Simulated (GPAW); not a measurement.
# Magnetic state of FePt3 (Isoferroplatinum) from several starts, part 2 of 2

Aim: find out whether FePt3 (Isoferroplatinum) carries moments, and which collinear order costs least.

GPAW 26.7.0; PBE; plane waves with GPAW's PAW setups, scalar-relativistic.

So far. Step 3 (Run 2 (antiferro q=(0,1/2,1/2) +-)): It was cut off while still iterating. More time helps where the residual falls; where it has stalled, the mixing must change. Step 4 (Start 3: antiferro q=(0,0,1/2) +-): It lies 76.4 meV a seeded atom under the first start, and its largest moment is 3.21 μB against 3.16 μB.

### Step 5. Start 4: antiferro q=(1/2,1/2,1/2) +-

Reversing part of the moments tests the sign of the couplings between them.

The cell is doubled to 8 atoms to hold this order. Its mesh is chosen so that both cells sample the same points.

Input file order4.py:

```python
import json
import numpy as np
from ase import Atoms
from ase.parallel import paropen, parprint
from gpaw import GPAW

atoms = Atoms(['Fe', 'Fe', 'Pt', 'Pt', 'Pt', 'Pt', 'Pt', 'Pt'],
    cell=[[7.728, 0.0, 0.0],
         [3.864, 3.864, 0.0],
         [3.864, 0.0, 3.864]],
    scaled_positions=[[0.0, 0.0, 0.0],
         [0.5, 0.0, 0.0],
         [0.5, 0.5, 0.5],
         [0.0, 0.5, 0.5],
         [0.0, 0.0, 0.5],
         [0.5, 0.0, 0.5],
         [0.0, 0.5, 0.0],
         [0.5, 0.5, 0.0]],
    pbc=True,
    magmoms=[2.8, -2.8, 0.0, 0.0, 0.0, 0.0, 0.0, 0.0])
atoms.calc = GPAW(mode={'name': 'pw', 'ecut': 550},
    xc='PBE',
    kpts={'size': (4, 8, 8), 'gamma': True},
    occupations={'name': 'marzari-vanderbilt', 'width': 0.1},
    convergence={'density': 1e-05, 'energy': 1e-05},
    maxiter=200,
    mixer={'name': 'pulay', 'beta': 0.1, 'nmaxold': 5, 'weight': 100},
    symmetry={'tolerance': 1e-4},
    txt='order4.txt')
e = atoms.get_potential_energy(force_consistent=True)
res = {'free_energy': e, 'energy_sigma0': atoms.get_potential_energy(), 'fermi_energy': atoms.calc.get_fermi_level()}
res['moments'] = atoms.get_magnetic_moments().tolist()
res['total'] = atoms.get_magnetic_moment()
parprint('site moments (muB):', np.round(res['moments'], 3))
parprint(f"total moment: {res['total']:.3f} muB")
parprint(f'free energy: {e:.6f} eV')
atoms.calc.write('order4.gpw')
with paropen('results.json', 'w') as f:
    json.dump(res, f)
```

Launch:

```console
OMP_NUM_THREADS=1 mpirun -n 2 gpaw python order4.py > order4.log
```

The program printed:

```text
UserWarning: Initial realspace grid (42,30,30) inconsistent with symmetries.
UserWarning: Initial realspace grid (42,30,30) inconsistent with symmetries.
UserWarning: Using symmetrized grid: (42,42,42).

UserWarning: Using symmetrized grid: (42,42,42).

--- order4.txt ---
Input parameters:
  mode=PW(ecut=550),
  convergence={'density': 1e-05, 'energy': 1e-05},
  kpts=MonkhorstPack(size=(4, 8, 8), gamma=True),
  maxiter=200,
  mixer=Pulay(name='pulay', nmaxold=5, beta=0.1, weight=100, sigma=0.015, g_ss=None),
  occupations=Occupations(name='marzari-vanderbilt', width=0.1),
[...]
|iter:   4|     113s |  -58.146213 | -1.34 | -1.21 |  -0.0000|
|iter:   5|     150s |  -57.959014 | -2.33 | -1.48 |  +0.0000|
|iter:   6|     188s |  -57.935129 | -3.00 | -1.60 |  -0.0000|
|iter:   7|     226s |  -58.040824 | -2.36 | -1.73 |  +0.0000|
|iter:   8|     264s |  -58.091507 | -3.20 | -2.30 |  -0.0000|
|iter:   9|     302s |  -58.073272 | -3.28 | -1.90 |  +0.0000|
|iter:  10|     339s |  -58.062849 | -3.58 | -2.20 |  -0.0000|
|iter:  11|     377s |  -58.062787 | -5.10 | -3.09 |  +0.0000|
|iter:  12|     414s |  -58.062778c| -4.89 | -3.09 |  -0.0000|
|iter:  13|     452s |  -58.062764c| -5.90 | -3.53 |  +0.0000|
|iter:  14|     490s |  -58.062768c| -6.75 | -3.93 |  -0.0000|
```

It took 9.7 min on 2 MPI ranks of Arm Neoverse V2, shared host; peak memory 1.1 GiB.

The run was cut off at its time limit.

It was cut off while still iterating. More time helps where the residual falls; where it has stalled, the mixing must change.

### Step 6. Order 5, typed as no spin polarisation

A run without seeds gives the energy of the state without moments.

Input file nospin.py:

```python
import json
import numpy as np
from ase import Atoms
from ase.parallel import paropen, parprint
from gpaw import GPAW

atoms = Atoms(['Fe', 'Pt', 'Pt', 'Pt'],
    cell=[[3.864, 0.0, 0.0],
         [0.0, 3.864, 0.0],
         [0.0, 0.0, 3.864]],
    scaled_positions=[[0.0, 0.0, 0.0],
         [0.0, 0.5, 0.5],
         [0.5, 0.0, 0.5],
         [0.5, 0.5, 0.0]],
    pbc=True)
atoms.calc = GPAW(mode={'name': 'pw', 'ecut': 550},
    xc='PBE',
    kpts={'size': (8, 8, 8), 'gamma': True},
    occupations={'name': 'marzari-vanderbilt', 'width': 0.1},
    convergence={'density': 1e-05, 'energy': 1e-05},
    maxiter=200,
    mixer={'name': 'pulay', 'beta': 0.1, 'nmaxold': 5, 'weight': 100},
    symmetry={'tolerance': 1e-4},
    txt='nospin.txt')
e = atoms.get_potential_energy(force_consistent=True)
res = {'free_energy': e, 'energy_sigma0': atoms.get_potential_energy(), 'fermi_energy': atoms.calc.get_fermi_level()}
parprint(f'free energy: {e:.6f} eV')
atoms.calc.write('nospin.gpw')
with paropen('results.json', 'w') as f:
    json.dump(res, f)
```

Launch:

```console
OMP_NUM_THREADS=1 mpirun -n 2 gpaw python nospin.py > nospin.log
```

The program printed:

```text
free energy: -28.002616 eV

--- nospin.txt ---
Input parameters:
  mode=PW(ecut=550),
  convergence={'density': 1e-05, 'energy': 1e-05},
  kpts=MonkhorstPack(size=(8, 8, 8), gamma=True),
  maxiter=200,
  mixer=Pulay(name='pulay', nmaxold=5, beta=0.1, weight=100, sigma=0.015, g_ss=None),
  occupations=Occupations(name='marzari-vanderbilt', width=0.1),
  symmetry=Symmetry(tolerance=0.0001),
  xc=XC(name='PBE')

[...]
|        ... |               |           |
|         13 |         5.315 |     2.000 |
|         14 |         5.315 |     2.000 |
|         15 |         5.315 |     2.000 |
|         16 |         8.468 |     2.000 |
[...]
|         26 |        12.090 |     0.000 |
|         27 |        12.212 |     0.000 |
|         28 |        12.212 |     0.000 |
|        ... |               |           |
|         37 |        22.926 |     0.000 |

No gap
No difference between direct/indirect transitions

[key lines of the parts left out:]
Free energy:     -28.002616
Converged in 18 steps
dipole moment: (-22.668731, -22.668731, -22.668731)  # |e|*Ang
Fermi level: 11.607
```

Elapsed: 36 s, on 2 MPI ranks; peak memory 0.4 GiB; 71 s of CPU time.

This step gave:

```yaml
final_state: non-magnetic (no spin polarisation)
```

It lies 1041 meV a seeded atom over the first start.

### Step 7. Ranking

These are free energies at a smearing of 0.1 eV, so its entropy term is in the differences. They are divided by the number of seeded atoms, so that cells of unlike size compare. Wavevectors q in the names are fractions of the reciprocal vectors of the first run's cell.

Orders:

```
                   start        final state  typed order kept  energy over the lowest (meV a seeded atom)  largest site moment (μB)  net moment (μB a primitive cell)  mesh matched  CPU time (s)
                 ferro +      ferromagnetic               yes                                        76.4                     3.164                             4.257           yes         205.3
antiferro q=(0,0,1/2) +-  antiferromagnetic               yes                                           0                     3.211                                 0           yes         823.1
    no spin polarisation       non-magnetic                 -                                        1118                         0                                 0           yes          71.3
```

### Step 8. Results

- lowest state found: antiferromagnetic (typed antiferro q=(0,0,1/2) +-)
- largest site moment: 3.21 μB
- next state: ferromagnetic, 76.4 meV a seeded atom higher
- energy gained by spin polarisation: 1118 meV a seeded atom

**Reading.** The lowest state found is antiferromagnetic, reached from the start antiferro q=(0,0,1/2) +-, with moments up to 3.21 μB. The next state costs 76 meV a seeded atom. Forming the largest moments gains far more than ordering them, so they should outlast the ordering temperature. 2 starts gave no converged result and are missing from the ranking; a lower order may hide there. Only 5 starts are shown; other collinear patterns, canted and longer-period orders are not. The smearing is not Fermi–Dirac, so its width is no temperature.

[Logs and program files are shortened in this print: banners, set-up blocks, solver, clock and traceback lines can be left out without a mark of their own.]

[Logs are printed without paths, hosts, clocks, repeated set-up lines and the standing remarks that a program may print on its own settings, such as how far it seeks lower states.]

[Hosts, paths, dates, database ids (printed as entryN), source tags and the programs' standing remarks are cut or masked in the printed files.]

[Where a cell is said to come from a database of computed structures, the database is the Materials Project.]
